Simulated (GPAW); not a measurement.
# SiNi3: what the settings do to the optical spectrum, part 2 of 2

Aim: to see which settings the spectrum of SiNi3 depends on, and what each costs. The cell comes from an older database entry, whose edges can differ from later determinations, mostly by under a per cent.

GPAW 26.7.0; DFT, PBE, plane-wave PAW (GPAW data sets), scalar-relativistic, RPA, optical limit.

So far. Step 4 (Dielectric function, RPA): The Im ε, E ∥ x has its highest peak at 1.04 eV. Step 6 (Fewer bands): The Im ε (base run) has its highest peak at 1.04 eV.

The database entry behind the starting cell differs from later determinations by our own check (an axis about 0.9 % long against later determinations), so it need not match the best structure at ambient conditions.

## (8) Broadening, 0.3 eV

The broadening is typed; it stands in for lifetimes and for the finite mesh, and it sets peak heights.

File df.py:

```python
from gpaw.response.df import DielectricFunction

df = DielectricFunction('full.gpw', frequencies={'type': 'nonlinear', 'domega0': 0.03, 'omega2': 8},
                        ecut=50,
                        eta=0.3,
                        nbands=50,
                        rate=0.03,
                        txt='df.txt')
for direction in ['x']:
    df.get_dielectric_function(xc='RPA', direction=direction, filename=f'df_{direction}.csv')
```

Launch:

```
$ OMP_NUM_THREADS=1 python df.py
```

Numbers of over 12 decimals in the logs are rounded to 6 here.

Output:

```text
Using integrator: PointIntegrator
NonLinearFrequencyDescriptor(from 0.000 to 96.040 eV, 537 points)
Nonperiodic BCs:  [False False False]
Using integrator: PointIntegrator
NonLinearFrequencyDescriptor(from 0.000 to 96.040 eV, 537 points)
Nonperiodic BCs:  [False False False]
Using integrator: PointIntegrator

Calculating chi0 body with:
    Ground state adapter containing:
    Number of spins: 2
    Number of kpoints: 1000
    Number of irreducible kpoints: 56
    Number of completely occupied states: 22
    Number of partially occupied states: 28

[...]
Integral kind: spectral function wings

Calculating drude chi0 with:
    Number of frequency points:537
    Plasma frequency decay rate: 0.03 eV

    Ground state adapter containing:
    Number of spins: 2
    Number of kpoints: 1000
    Number of irreducible kpoints: 56
    Number of completely occupied states: 22
    Number of partially occupied states: 28

Symmetries of q_c:
    Direct symmetries (Uq -> q): 48
    Indirect symmetries (TUq -> q): 0
In total 48 allowed symmetries.

56 groups of equivalent kpoints. 94.400000% reduction.

Integral kind: intraband
Plasma frequency:
[[1.53+0.j 0.  +0.j 0.  +0.j]
 [0.  -0.j 1.53+0.j 0.  +0.j]
 [0.  +0.j 0.  +0.j 1.53+0.j]]
```

Wall time 30 s (1 thread of Arm Neoverse V1, shared host); peak memory 0.27 GiB.

The runs together. Table of Im ε by photon energy; read off at these points:

```
photon energy (eV)  base run  broadening, 0.3 eV
              0.50      22.1                20.3
              1.00      61.3                41.6
              1.14      61.4                44.0
              1.50      50.9                39.3
              2.00      22.6                22.7
              2.50      12.1                13.7
              3.00      8.26                9.59
              3.50      6.78                7.91
              4.00      7.81                8.05
              4.50      8.50                8.68
              5.00      9.02                8.64
              5.50      8.47                8.42
              6.00      8.06                7.82
              6.50      6.41                6.55
              7.00      6.21                5.85
              7.50      5.16                5.11
              8.00      4.46                4.68
              8.50      4.30                4.29
              9.00      4.43                4.14
              9.50      3.83                3.78
             10.00      3.42                3.31
             10.50      2.81                2.80
             11.00      2.15                2.32
             11.50      1.78                1.94
             12.00      1.56                1.70
             12.50      1.66                1.70
             13.00      1.85                1.70
             13.50      1.51                1.52
             14.00      1.21                1.30
             14.50      1.14                1.18
```

The Im ε (base run) has its highest peak at 1.04 eV.

## (9) Coarser mesh, 8×8×8

The spectrum is a sum over the zone, so the mesh is the first thing to converge.

This step: DFT, PBE, plane-wave PAW (GPAW data sets), scalar-relativistic, bands at fixed density (GPAW 26.7.0).

File nscf.py:

```python
from ase.dft.bandgap import bandgap
from gpaw import GPAW, FermiDirac

calc = GPAW('gs.gpw').fixed_density(kpts={'size': (8, 8, 8), 'gamma': True}, nbands=56, convergence={'bands': 50},
                                    occupations=FermiDirac(0.05), txt='nscf.txt')
print('gap (eV)', bandgap(calc, output=None)[0])
print('direct gap (eV)', bandgap(calc, direct=True, output=None)[0])
print('top band over the Fermi level (eV)', min(calc.get_eigenvalues(kpt=k)[49] for k in range(len(calc.get_ibz_k_points()))) - calc.get_fermi_level())
calc.write('full.gpw', mode='all')
```

Launch:

```
$ OMP_NUM_THREADS=1 python nscf.py
```

Output:

```text
Diagonalizing LCAO Hamiltonian
Converting LCAO to pw mode
convergence criteria:
- Maximum integral of absolute [eigenst]ate change: 4e-08 eV^2 / valence electron
maximum number of iterations: 150

SCF iterations
|iter     |      energy | eigst |  dens |  magmom |
|iter:   1||             | +2.62 |       |  +0.0002|
|iter:   2||             | +1.61 |       |  +0.0002|
|iter:   3||             | +0.52 |       |  +0.0002|
[...]
|iter:  10||             | -6.22 |       |  +0.0002|
|iter:  11||             | -7.08 |       |  +0.0002|
|iter:  12||             | -7.69c|       |  +0.0002|
SCF steps: 12
  __  _  _
 | _ |_)|_||  |
 |__||  | ||/\| - 26.7.0

Versions:
  Python: 3.12.14
  ASE:    3.29.0
  Numpy:  2.5.5
  Scipy:  1.18.1
  Libxc:  7.0.0

Input parameters:
  mode=PW(ecut=500.0),
  convergence={'bands': 50},
  gpts=array([20, 20, 20]),
  kpts=MonkhorstPack(size=(8, 8, 8), gamma=True),
  maxiter=150,
  nbands=56,
  occupations=Occupations(name='fermi-dirac', width=0.05, fixmagmom=False),
  parallel={},
  xc=XC(name='PBE')

--- standard output ---
gap (eV) 0.0
direct gap (eV) 0.0
top band over the Fermi level (eV) 25.716165
```

It took 82 s on 1 thread; peak memory 0.26 GiB.

## (10) Dielectric function on the coarser mesh, 8×8×8

A change of the response mesh tests the sum over the zone.

This step: DFT, PBE, plane-wave PAW (GPAW data sets), scalar-relativistic, RPA, optical limit (GPAW 26.7.0).

Changes to df.py since step 8:

```diff
@@ -4,3 +4,3 @@
                         ecut=50,
-                        eta=0.3,
+                        eta=0.1,
                         nbands=50,
```

Launch:

```
$ OMP_NUM_THREADS=1 python df.py
```

Output:

```text
Using integrator: PointIntegrator
NonLinearFrequencyDescriptor(from 0.000 to 94.979 eV, 536 points)
Nonperiodic BCs:  [False False False]
Using integrator: PointIntegrator
NonLinearFrequencyDescriptor(from 0.000 to 94.979 eV, 536 points)
Nonperiodic BCs:  [False False False]
Using integrator: PointIntegrator

Calculating chi0 body with:
    Ground state adapter containing:
    Number of spins: 2
    Number of kpoints: 512
    Number of irreducible kpoints: 35
    Number of completely occupied states: 22
    Number of partially occupied states: 28

[...]
Integral kind: spectral function wings

Calculating drude chi0 with:
    Number of frequency points:536
    Plasma frequency decay rate: 0.03 eV

    Ground state adapter containing:
    Number of spins: 2
    Number of kpoints: 512
    Number of irreducible kpoints: 35
    Number of completely occupied states: 22
    Number of partially occupied states: 28

Symmetries of q_c:
    Direct symmetries (Uq -> q): 48
    Indirect symmetries (TUq -> q): 0
In total 48 allowed symmetries.

35 groups of equivalent kpoints. 93.1640625% reduction.

Integral kind: intraband
Plasma frequency:
[[2.15-0.j 0.  +0.j 0.  +0.j]
 [0.  -0.j 2.15-0.j 0.  +0.j]
 [0.  +0.j 0.  +0.j 2.15-0.j]]
```

The job ended after 19 s (1 thread; peak memory 0.27 GiB).

The sum runs over mesh points 0.22 Å⁻¹ apart with no interpolation, so peaks are partly noise of the mesh, and the Drude plasma energy, a sum over the Fermi surface, isn't converged.

The Im ε has structure finer than the step of the table below, so its rows give means over 0.5 eV, whole bins alone (the curve runs from 0.305 to 15.0 eV). Peaks (eV: height): base run 1.04: 67.3; dielectric function on the coarser mesh, 8×8×8 1.11: 75.3.

The runs together. Table of Im ε by photon energy; means over each step:

```
photon energy (eV)  base run  dielectric function on the coarser mesh, 8×8×8
               1.0      53.8                                            55.7
               1.5      47.9                                            45.8
               2.0      22.8                                            23.4
               2.5      12.7                                            12.4
               3.0      8.62                                            8.67
               3.5      7.09                                            7.48
               4.0      7.76                                            7.38
               4.5      9.18                                            9.29
               5.0      8.87                                            8.92
               5.5      8.87                                            8.86
               6.0      8.32                                            8.23
               6.5      6.54                                            6.77
               7.0      5.87                                            5.75
               7.5      4.99                                            5.03
               8.0      4.69                                            4.45
               8.5      4.24                                            4.43
               9.0      4.23                                            4.26
               9.5      3.87                                            4.29
              10.0      3.33                                            2.66
              10.5      2.77                                            2.76
              11.0      2.25                                            2.45
              11.5      1.82                                            1.93
              12.0      1.56                                            1.78
              12.5      1.66                                            1.66
              13.0      1.73                                            1.36
              13.5      1.52                                            1.28
              14.0      1.24                                            1.49
              14.5      1.14                                            1.40
```

## (11) Results

The carriers' damping of 0.03 eV is typed, not computed; it shapes the response at the lowest energies. The magnetic state comes from one start and need not be the lowest. In this version of GPAW the matrix elements of the optical limit are incomplete, which can lower ε − 1 by up to a tenth where first-row anions or d states rule, and shift it by more in d metals. GPAW's carrier term has the form −ωp²/(ω + i·rate)², which damps like twice the rate and fails at low energy, so the curves leave the lowest energies out. In the base run the sum runs over mesh points 0.18 Å⁻¹ apart with no interpolation, so peaks are partly noise of the mesh, and the Drude plasma energy, a sum over the Fermi surface, isn't converged.

[Machine, clock and banner lines and Python warnings are left out of the logs.]

[Logs are printed without paths, hosts, clocks, repeated set-up lines and the standing remarks that a program may print on its own settings, such as how far it seeks lower states.]

[Hosts, paths, dates, database ids (printed as entryN), source tags and the programs' standing remarks are cut or masked in the printed files.]
